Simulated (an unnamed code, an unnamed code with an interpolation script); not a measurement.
# G0W0 band structure of Sr2H6Ru (Fm-3m)

G0W0 gives levels on a mesh alone; what do the bands of Sr2H6Ru (Fm-3m) look like between the points?

Calculated with the unnamed code; LDA, Wannier functions and G0W0, plane waves, PAW.

**1. The structure**

Symmetry: Fm-3m, No. 225, cubic system. Conventional cell: a = 7.600 Å, b = 7.600 Å, c = 7.600 Å, α = 90.00°, β = 90.00°, γ = 90.00°. Nearest to Sr lie 12 H at 2.69 Å. H has 1 Ru at 1.69 Å and 4 H at 2.40 Å and 4 Sr at 2.69 Å nearest. Nearest to Ru lie 6 H at 1.69 Å. Farther neighbours are not listed.

The cell and positions come from the Crystallography Open Database and are kept as given unless a step says otherwise.

**2. LDA bands**

The cheap functional maps the bands first; the places of the edges decide which points the dearer methods must see.

This step: DFT, LDA, plane waves, PAW; PAW set soft_1.

Contents of input.yaml:

```yaml
crystal:
  lattice:
    - [0.0, 3.8, 3.8]
    - [3.8, 0.0, 3.8]
    - [3.8, 3.8, 0.0]
  atoms:
    - { symbol: Sr, position: [0.25, 0.25, 0.25] }
    - { symbol: Sr, position: [0.75, 0.75, 0.75] }
    - { symbol: H, position: [0.777, 0.223, 0.223] }
    - { symbol: H, position: [0.223, 0.777, 0.223] }
    - { symbol: H, position: [0.223, 0.777, 0.777] }
    - { symbol: H, position: [0.777, 0.223, 0.777] }
    - { symbol: H, position: [0.223, 0.223, 0.777] }
    - { symbol: H, position: [0.777, 0.777, 0.223] }
    - { symbol: Ru, position: [0.0, 0.0, 0.0] }
kpoints:
  mp_grid: { grid: [4, 4, 4] }
  band_path:
    path:
      - [[0.0, 0.0, 0.0], [0.5, 0.0, 0.5], [0.625, 0.25, 0.625]]
      - [[0.375, 0.375, 0.75], [0.0, 0.0, 0.0], [0.5, 0.5, 0.5], [0.5, 0.25, 0.75], [0.5, 0.0, 0.5]]
    npoints: 10
hamiltonian:
  xc: lda
  pseudopotentials: { kind: paw, paw: { folder: soft_1 }, xc_functional: pbe }
scf:
  occupations: { method: fermi_dirac, width: 0.02 }
  n_extra_bands: 58
output:
  eigenvalues: true
  fatbands: true
  write_density: true
  write_potential: true
  elf: true
  volumetric_format: npy
```

Command:

```bash
$ dft run input.yaml --threads 8 --pin off --max-ram 18432MiB --backend cpu --events-out ev --progress --plain --runs-dir out
```

Numbers of over 12 decimals in the logs are rounded to 6 here.

The log of the run:

```text
scf.n_extra_bands = 58 over 21 filled bands (N_el = 42.0): the run solves 79 bands
Engine: dft, x86_64-unknown-linux-gnu
Pseudopotentials: kind: paw
Pseudopotential: Sr, paw, valence charge 10, recommended cutoff 420 eV (normal), soft_1/Sr.paw
Pseudopotential: H, paw, valence charge 1, recommended cutoff 420 eV (normal), soft_1/H.paw
Pseudopotential: Ru, paw, valence charge 16, recommended cutoff 420 eV (normal), soft_1/Ru.paw
Functional definition: SPW92
  exchange = slater_x
  correlation = pw_c
Crystal: 9 atoms, lattice volume = 109.744 Å³
Basis set: ecut = 420 eV, 2109 PW (Γ)
Bands: 79, of which v1, the nominal top of the filled ones, is band 21 counted from 1 (20 counted from 0)
Symmetry: 48 space group operations
Space group: Fm-3m (ITA 225), of the structure as read, at distance tolerance 4.8e-5 Å
k-points: 8 of 64
Non-local potential: Sr, projectors of the file, l = 0: 3, l = 1: 2, l = 2: 2
Non-local potential: H, projectors of the file, l = 0: 2, l = 1: 1
Non-local potential: Ru, projectors of the file, l = 0: 3, l = 1: 2, l = 2: 2, l = 3: 1
PAW form: soft (Blöchl's): semilocal exchange-correlation on the pseudo side does not see the compensation charge
PAW frozen core: Sr, regenerated for the run's functional, and the local potential with it (the file was generated under x = pbe(κ = 0.804, μ = 0.219515), c = pbe(β = 0.066725))
PAW frozen core: Ru, regenerated for the run's functional, and the local potential with it (the file was generated under x = pbe(κ = 0.804, μ = 0.219515), c = pbe(β = 0.066725))
PAW one-centre angular grid: Sr, 110 points (default); XC on 64 Gauss nodes
PAW one-centre angular grid: H, 110 points (default); XC on 64 Gauss nodes
PAW one-centre angular grid: Ru, 590 points (default); XC on 64 Gauss nodes
Initial density: superposition of atomic densities (chi_scale 0.1, normalization cell, long waves kept (reshape's long-wave potential 0.00 eV rms))
Initial wavefunctions: pseudopotential atomic-orbital guess
Functional: x = slater, c = lda
SCF iter   1: F=—  HF=-12754.010307 eV  |F-HF|=—  |Δ(HF+E_count)|=         —  Δρ=1.58e-1  dr2=4.22e1  ethr=3.10e-3  ⟨swp⟩=6.0  Hψ=3325  notcnv=0  defer=260
preconditioner: auto → none  [insulator: Δε(μ)=0.967 eV  Ē_g=25.364 eV  σ=0.020 eV  W_gap=1.00  n_scr=14 (ndim 8)  ℏωp=19.4 eV  f_vac=0.000  D(μ)=0.00/eV (n_scr^D=0)  ε∞_Penn≈1.6]
SCF iter   2: F=—  HF=-12747.882056 eV  |F-HF|=—  |Δ(HF+E_count)|=    6.13e0  Δρ=6.86e-2  dr2=7.94e0  ethr=3.10e-3  ⟨swp⟩=2.0  Hψ=952  notcnv=0  defer=408
SCF iter   3: F=—  HF=-12746.575320 eV  |F-HF|=—  |Δ(HF+E_count)|=    1.31e0  Δρ=7.35e-3  dr2=8.34e-2  ethr=3.10e-3  ⟨swp⟩=2.0  Hψ=802  notcnv=0  defer=408
SCF iter   4: F=—  HF=-12746.559982 eV  |F-HF|=—  |Δ(HF+E_count)|=   1.53e-2  Δρ=1.80e-3  dr2=2.98e-3  ethr=1.98e-4  ⟨swp⟩=2.1  Hψ=774  notcnv=0  defer=408
SCF iter   5: F=—  HF=-12746.559784 eV  |F-HF|=—  |Δ(HF+E_count)|=   1.98e-4  Δρ=4.01e-4  dr2=8.84e-5  ethr=7.09e-6  ⟨swp⟩=2.0  Hψ=304  notcnv=0  defer=408
SCF iter   6: F=—  HF=-12746.559817 eV  |F-HF|=—  |Δ(HF+E_count)|=   3.36e-5  Δρ=2.58e-5  dr2=6.35e-7  ethr=2.10e-7  ⟨swp⟩=2.6  Hψ=345  notcnv=0  defer=408
SCF iter   7: F=-12746.559817 eV  HF=-12746.559817 eV  |F-HF|=2.57e-9  |Δ(HF+E_count)|=   1.28e-7  Δρ=4.21e-6  dr2=7.15e-9  ethr=2.38e-10  ⟨swp⟩=13.1  Hψ=5219  notcnv=0
SCF 1 converged in 7 iterations: F = -12746.559817 eV  dr2 = 7.15e-9
[...]
NSCF: frozen V_eff on 62 k-points
SCF converged after 7 iterations
Free energy (F): -12746.559817 eV
Harris-Foulkes:  -12746.559817 eV  (|F-HF|=2.57e-9)
Internal energy: -12746.559817 eV  (E = F + TS)
E sigma→0 (E₀):  -12746.559817 eV
Fermi energy:    7.428200 eV
--- Per-component energies (eV) ---
  E_band       = -477.197959
  E_kinetic    = 1008.529446
  E_local      = -4023.822132  (includes V_loc(G=0)·N_el)
  E_nonlocal   = 894.739531
  E_hartree    = 1312.192548
  E_xc         = -571.135350
  E_vxc        = -597.393949  (∫ρ·V_xc dr)
  E_paw        = -8570.792195  (= ΣΔE_a)
  E_vpaw       = -383.631058  (= ΣTr[D̂ρ^β])
  E_aug_tail   = -0.004697  (compensation charges beyond the density's cutoff)
  E_ewald      = -2797.426925
  E_core_change = 1.159954  (= ΣΔE_core)
  E_smearing   = -0.000000  (= −TS)
  E_closure    = -0.000000  (closes the sum)
  Σ components = -12746.559817   (vs F -12746.559817, Δ=0.00e0)
--- Band table (eV; the first three rows and the last of 8) ---
  k-point 0: bands = [... 17 lower, 4.2736, 6.3668, 6.3668, 6.3668, 10.0816, 10.0816, 11.0586, 13.7536, ... 54 higher]
  k-point 1: bands = [... 17 lower, 4.6281, 6.2145, 6.3313, 6.3313, 10.0583, 10.0583, 11.5759, 11.8862, ... 54 higher]
  k-point 2: bands = [... 17 lower, 5.0233, 6.0499, 6.2838, 6.2838, 10.1422, 10.1422, 10.4082, 11.2477, ... 54 higher]
  k-point 7: bands = [... 17 lower, 4.9579, 6.1871, 6.1871, 6.3167, 8.8417, 10.3054, 10.3054, 10.4988, ... 54 higher]
```

Wall time 1.4 s (8 threads of AMD EPYC 9B45 (Zen 5), shared host); peak memory 0.75 GiB.

This step gave:

* filled bands: 21
* gap: 2.094 eV
* valence top at: Γ
* conduction bottom at: X
* least direct gap: 2.155 eV

The gap is indirect, with the least direct gap 0.06 eV higher.

ELF in the ac plane of the conventional cell at fractional y = 0.000, with atoms of H and Ru within 0.2 Å of it. It is the smooth field of the valence electrons, not physical close to the nuclei.

Ten even steps from '0' (0.01) to '9' (0.99), each cell a mean:
```
553599961000048997345
443489730000016886334
333355300243101454333
875321003798510012467
997300026999840001589
996200037999851000489
973001235788642100168
420025433333334541014
000379743444336885100
001699953555438998300
002799953555438999400
001599843555437997200
110257632333335763001
751012333455433320036
995100136899742000379
997200027999951001599
996310015999720002589
543332102576300233345
232367510121003675333
553499951000027997345
552599971000049998345
```
Columns run along a (7.6 Å), rows up along c (7.6 Å), edges of the conventional cell, whose origin can differ from the input's. Atoms in or near the plane, at fractional coordinates: H at (0.22, 0.00), H at (0.72, 0.50), H at (0.78, 0.00), H at (0.28, 0.50), H at (0.00, 0.22), H at (0.50, 0.72), H at (0.50, 0.28), H at (0.00, 0.78), Ru at (0.00, 0.00), Ru at (0.50, 0.50).

Valence density in the ac plane of the conventional cell at fractional y = 0.000, with atoms of H and Ru within 0.2 Å of it. It is the smooth field of the valence electrons, not physical close to the nuclei.

Ten steps, logarithmic in the rise over the least value, from '_' (0 e/Å³) to '@' (11 e/Å³), each cell a mean:
```
@@%%++======::..____________..--======##@@
##**==----::..______________..::::----++##
====::::....__________________......::--==
==--::....________........________....--==
++--::..________..::----::..________..::==
--::..________..::--++==::..________..::--
....________....::--====::....________....
__________....::::--====--::......________
________..::::--==**####++--::::::..______
______..::======++%%@@@@##======--..______
______..::++++==**%%@@@@##====++--..______
________::------++##%%%%**------::..______
________....::::--++**++==::::::..________
..________......::--====--::....________..
::::..________..::--++==::....________..::
==--....______....--++==::..________..::==
++--::..________..::::::..________....--==
==--::......________....________....::--==
++++--::::....________________..::::::==++
%%##++------::______________..::----==**%%
@@%%++==++==::..____________..--++====##@@
```
Columns run along a (7.6 Å), rows up along c (7.6 Å), edges of the conventional cell, whose origin can differ from the input's. Atoms in or near the plane, at fractional coordinates: H at (0.22, 0.00), H at (0.72, 0.50), H at (0.78, 0.00), H at (0.28, 0.50), H at (0.00, 0.22), H at (0.50, 0.72), H at (0.50, 0.28), H at (0.00, 0.78), Ru at (0.00, 0.00), Ru at (0.50, 0.50).

**3. Wannier functions (H:1s Ru:4d) on 8×8×8**

Localised functions give a small Hamiltonian that interpolates between mesh points at no cost.

This step: maximally localised Wannier functions, LDA, plane waves, PAW; PAW set soft_1.

input.yaml, the sections that differ from step 2:

```yaml
kpoints:
  mp_grid: { grid: [4, 4, 4] }
scf:
  occupations: { method: fixed }
  n_extra_bands: 58
output:
  wannier:
    kmesh: [8, 8, 8]
    projections: [{ species: H, l: s, shell: 1 }, { species: Ru, l: d, shell: 4 }]
    minimise: true
    write_hr: true
    seedname: w
    conv_tol: 1.0e-06
    max_iter: 20000
    stability_check: false
    disentanglement:
      window: [0.24, 15.76]
      frozen_window: [0.24, 9.66]
      conv_tol: 1.0e-08
# crystal, hamiltonian: as in step 2
```

The log of the run:

```text
[...]
Crystal: 9 atoms, lattice volume = 109.744 Å³
Basis set: ecut = 420 eV, 2109 PW (Γ)
Bands: 79, of which v1, the nominal top of the filled ones, is band 21 counted from 1 (20 counted from 0)
Symmetry: 48 space group operations
[...]
k-points: 8 of 64
[...]
SCF iter   1: F=—  HF=-12754.011437 eV  |F-HF|=—  |Δ(HF+E_count)|=         —  Δρ=1.58e-1  dr2=4.22e1  ethr=3.10e-3  ⟨swp⟩=4.2  Hψ=2350  notcnv=0  defer=429
[...]
SCF iter  11: F=-12746.559817 eV  HF=-12746.559817 eV  |F-HF|=2.33e-10  |Δ(HF+E_count)|=   1.21e-9  Δρ=8.93e-7  dr2=3.98e-10  ethr=2.38e-10  ⟨swp⟩=14.0  Hψ=5540  notcnv=0
SCF 1 converged in 11 iterations: F = -12746.559817 eV  dr2 = 3.98e-10
[...]
NSCF: frozen V_eff on 32 k-points
the Wannier pass solved 32 of the 512 points of its mesh, and has the states at the others by symmetry: states obtained by the crystal's operations at points that were solved too leave a residual of 6.81e-13 eV (read by the count's bands and the next), within 5.56e-6 eV
SCF converged after 11 iterations
Free energy (F): -12746.559817 eV
[...]
Internal energy: -12746.559817 eV  (E = F + TS)
E sigma→0 (E₀):  -12746.559817 eV
Fermi energy:    6.366810 eV
[...]
--- Band table (eV; the first three rows and the last of 8) ---
  k-point 0: bands = [... 17 lower, 4.2736, 6.3668, 6.3668, 6.3668, 10.0816, 10.0816, 11.0585, 13.7536, ... 54 higher]
  k-point 1: bands = [... 17 lower, 4.6281, 6.2144, 6.3312, 6.3312, 10.0583, 10.0583, 11.5759, 11.8862, ... 54 higher]
  k-point 2: bands = [... 17 lower, 5.0232, 6.0499, 6.2838, 6.2838, 10.1422, 10.1422, 10.4082, 11.2477, ... 54 higher]
  k-point 7: bands = [... 17 lower, 4.9579, 6.1871, 6.1871, 6.3167, 8.8416, 10.3054, 10.3054, 10.4988, ... 54 higher]
Wannier search: line search 1 of at most 20000: gauge-dependent spread (as the search counts it) 2.6180394 Å², largest recent change 5.5e-2 Å² against conv_tol 1.0e-6 Å², 0 stops escaped
```

It took 5.6 s on 8 threads; peak memory 2 GiB; 22 s of CPU time.

w.win, one line in 2:

```text
! dft wannier90 interface
! states of the run's bands (counted from 1): 1-40
num_wann  = 11
conv_tol = 1e-6
dis_win_min = 0.24
dis_froz_min = 0.24
dis_num_iter = 10000
guiding_centres = true

Ang
                      3.8                      0.0                      3.8
end unit_cell_cart
begin atoms_frac
Sr                      0.75                     0.75                     0.75
H                      0.223                    0.777                    0.223
H                      0.777                    0.223                    0.777
H                      0.777                    0.777                    0.223
end atoms_frac
mp_grid = 8 8 8
```

Numbers from this step:

| Property | Result |
| --- | --- |
| gauge-invariant spread | 23.18 Å² |
| diagonal spread | 0.002020 Å² |
| off-diagonal spread | 2.431 Å² |
| total spread | 25.61 Å² |
| least projectability | 0.4284 |
| localisation steps | 68 |
| disentanglement steps | 110 |
| r.m.s. interpolation error | 0.002973 eV |
| r.m.s. error near the gap | 0.004008 eV |

Near the gap the model misses directly solved bands by 4.0 meV r.m.s. and by 37 meV at most in the window tested. This tests the starting bands, not the corrections carried with them.

Wannier functions, by row:

```
function  x (Å)  y (Å)  z (Å)  spread (Å²)  nearest atom  distance (Å)
       1  1.707    3.8    3.8        2.352            H3         0.013
       2    3.8  1.707    3.8        2.352            H4         0.013
       3  5.893    3.8    3.8        2.352            H5         0.013
       4    3.8  5.893    3.8        2.352            H6         0.013
       5    3.8    3.8  1.707        2.352            H7         0.013
       6    3.8    3.8  5.893        2.352            H8         0.013
       7      0      0      0         3.06           Ru9             0
       8      0      0      0        1.793           Ru9             0
       9      0      0      0        1.793           Ru9             0
      10      0      0      0         3.06           Ru9             0
      11      0      0      0        1.793           Ru9             0
```

Frozen up to 3.29 eV; above it the model need not follow the bands. The electronic bands at the labelled points (eV, zero at the valence-band top):

```
    point  band 18  band 19  band 20  band 21  band 22  band 23
        Γ    -2.09     0.00     0.00     0.00     4.28     4.28
  halfway    -1.75    -0.27    -0.02    -0.02     3.10     5.12
        X    -1.35    -0.62    -0.06    -0.06     2.09     6.46
  halfway    -1.31    -0.49    -0.07    -0.06     2.19     6.06
        U    -1.25    -0.31    -0.08    -0.08     2.40     5.17
jump to K    -1.25    -0.31    -0.08    -0.08     2.40     5.17
  halfway    -1.57    -0.20    -0.06    -0.04     3.69     3.84
        Γ    -2.09     0.00     0.00     0.00     4.28     4.28
  halfway    -1.74    -0.15    -0.04    -0.04     4.01     4.01
        L    -1.34    -0.32    -0.08    -0.08     3.86     3.86
  halfway    -1.31    -0.21    -0.13    -0.08     2.82     4.31
        W    -1.41    -0.18    -0.18    -0.05     2.47     4.94
  halfway    -1.38    -0.40    -0.08    -0.06     2.27     5.73
        X    -1.35    -0.62    -0.06    -0.06     2.09     6.46
```

The same for Kohn-Sham, solved directly:

```
point  band 18  band 19  band 20  band 21  band 22  band 23
    Γ    -2.09     0.00     0.00     0.00     3.71     3.71
    X    -1.35    -0.62    -0.06    -0.06     2.09     3.38
    U    -1.25    -0.31    -0.08    -0.08     2.40     3.78
    K    -1.25    -0.31    -0.08    -0.08     2.40     3.78
    Γ    -2.09     0.00     0.00     0.00     3.71     3.71
    L    -1.34    -0.32    -0.08    -0.08     3.78     3.78
    W    -1.41    -0.18    -0.18    -0.05     2.47     3.94
    X    -1.35    -0.62    -0.06    -0.06     2.09     3.38
```

**4. G0W0 at every point of the mesh: 4×4×4 mesh, 457 empty bands, screening to 150 eV, PAW set soft_1 files**

G0W0 replaces the xc potential by the self-energy, built once from these orbitals. Only a window of levels is corrected, while the sums run over the empty bands that the input names.

This step: G0W0 on LDA, plane waves, PAW; PAW set soft_1.

input.yaml, the sections that differ from step 3:

```yaml
scf:
  occupations: { method: fixed }
gw:
  n_empty_bands: 457
  ecut_chi: 150.0
  qp_bands: [v9, c1]
  screening: { model: contour_deformation }
# crystal, kpoints, hamiltonian: as in step 3
# output: removed
```

The log of the run:

```text
[...]
Crystal: 9 atoms, lattice volume = 109.744 Å³
Basis set: ecut = 420 eV, 2109 PW (Γ)
Bands: 30, of which v1, the nominal top of the filled ones, is band 21 counted from 1 (20 counted from 0)
Symmetry: 48 space group operations
[...]
k-points: 8 of 64
[...]
SCF iter   1: F=—  HF=-12754.008816 eV  |F-HF|=—  |Δ(HF+E_count)|=         —  Δρ=1.58e-1  dr2=4.25e1  ethr=3.10e-3  ⟨swp⟩=6.0  Hψ=1094  notcnv=0  defer=53
[...]
SCF iter  11: F=-12746.559817 eV  HF=-12746.559817 eV  |F-HF|=4.28e-8  |Δ(HF+E_count)|=   1.42e-7  Δρ=4.89e-6  dr2=4.66e-8  ethr=2.38e-10  ⟨swp⟩=15.0  Hψ=1449  notcnv=0
SCF 1 converged in 11 iterations: F = -12746.559817 eV  dr2 = 4.66e-8
[...]
G₀W₀ screening: q 1/8
[... further progress lines ...]
[...]
SCF converged after 11 iterations
Free energy (F): -12746.559817 eV
[...]
Internal energy: -12746.559817 eV  (E = F + TS)
E sigma→0 (E₀):  -12746.559817 eV
Fermi energy:    6.366921 eV
[...]
--- Band table (eV; the first three rows and the last of 8) ---
  k-point 0: bands = [... 17 lower, 4.2736, 6.3669, 6.3669, 6.3669, 10.0816, 10.0816, 11.0585, 13.7536, ... 5 higher]
  k-point 1: bands = [... 17 lower, 4.6281, 6.2145, 6.3314, 6.3314, 10.0584, 10.0584, 11.5759, 11.8862, ... 5 higher]
  k-point 2: bands = [... 17 lower, 5.0232, 6.0500, 6.2839, 6.2839, 10.1423, 10.1423, 10.4082, 11.2477, ... 5 higher]
  k-point 7: bands = [... 17 lower, 4.9579, 6.1872, 6.1872, 6.3168, 8.8417, 10.3054, 10.3054, 10.4989, ... 5 higher]
--- G₀W₀: contour deformation, 7 samples at zero and on the imaginary axis and 3 off it, 64 q-points, 457 empty bands' worth ---
  eigenvalues of the whole cell's RPA ε∞ on this k-mesh (on a slab, of 1 + 4πα/V) = 4.2253, 4.2253, 4.2253; static W/v taken at q = 0 is 0.236669
  bands read: the sum over 478 bands ends inside a degenerate multiplet in 2 slots, whose members it reads at an even weight; the widest, k=0: bands 477 to 479 (counted from 1) at 2/3 each
    ik  band        ε_KS         Σx   Σc(E_QP)       V_xc       Z   E_QP_lin       E_QP  E_QP is
     0    13      0.3861   -17.0396     4.3492   -11.7156  0.7187    -0.5642    -0.5887  root
     0    14      2.5886   -20.4396     3.0620   -16.5802  0.7361     1.8116     1.7912  root
     0    15      2.5886   -20.4396     3.0620   -16.5802  0.7361     1.8116     1.7912  root
     0    16      4.2736   -15.2923     2.3404   -11.8341  0.7641     3.1414     3.1557  root
     0    17      4.2736   -15.2923     2.3404   -11.8341  0.7641     3.1414     3.1557  root
     0    18      4.2736   -15.2923     2.3404   -11.8341  0.7641     3.1414     3.1557  root
     0    19      6.3669   -25.2694     3.2672   -21.5864  0.7368     5.9479     5.9512  root
     0    20      6.3669   -25.2694     3.2672   -21.5864  0.7368     5.9479     5.9512  root
     0    21      6.3669   -25.2694     3.2672   -21.5864  0.7368     5.9479     5.9512  root
     0    22     10.0816    -9.9902    -4.8092   -15.9142  0.7839    11.2174    11.1963  root
     1    13      0.8940   -17.2573     4.1465   -12.1494  0.6660    -0.0156    -0.0674  root
     1    14      2.5800   -20.4322     3.0878   -16.5313  0.7388     1.7835     1.7669  root
     1    15      2.5800   -20.4322     3.0878   -16.5313  0.7388     1.7835     1.7669  root
     1    16      3.8631   -15.3898     2.4833   -11.7870  0.7576     2.7300     2.7435  root
[...]
7    18      4.9579   -16.2883     2.1789   -12.9980  0.7734     3.8246     3.8465  root
     7    19      6.1872   -23.8521     3.0910   -20.3022  0.7393     5.7243     5.7283  root
     7    20      6.1872   -23.8521     3.0910   -20.3022  0.7393     5.7243     5.7283  root
     7    21      6.3168   -25.0173     3.2324   -21.3877  0.7358     5.9166     5.9196  root
     7    22      8.8417   -10.1486    -3.9386   -14.9633  0.7964     9.7267     9.7178  root
```

It took 36 s on 8 threads; peak memory 2.9 GiB; 4.1 min of CPU time.

Numbers from this step:

| Property | Result |
| --- | --- |
| bands summed | 478 |
| RPA ε∞ on this mesh (eigenvalues) | 4.225, 4.225, 4.225 |
| plane waves in the screening matrix | 459 |
| q-points in the mesh | 64 |
| G0W0 gap on the mesh | 3.420 eV |
| k of the valence top | 0, 0, 0 |
| k of the conduction bottom | 0, -0.5, -0.5 |
| starting gap on the mesh | 2.094 eV |
| Z at the valence top | 0.7368 |
| Z at the conduction bottom | 0.7949 |
| least direct G0W0 gap on the computed points | 3.462 eV |

The gap on the mesh goes from 2.09 eV to 3.42 eV, a correction of +1.33 eV. Between the two edge states, bare exchange in place of the xc potential would open the gap by 8.48 eV, and correlation takes back 7.15 eV.

(Continued in part 2 of 2.)

[Paths, hosts, dates, memory and timing lines, banners, echoed tables and standing remarks are left out of the program output.]

[Logs are printed without paths, hosts, clocks, repeated set-up lines and the standing remarks that a program may print on its own settings, such as how far it seeks lower states.]

[Runs of the session that timed out or met a known fault of the program may be left out.]

[Hosts, paths, dates, database ids (printed as entryN), source tags and the programs' standing remarks are cut or masked in the printed files.]
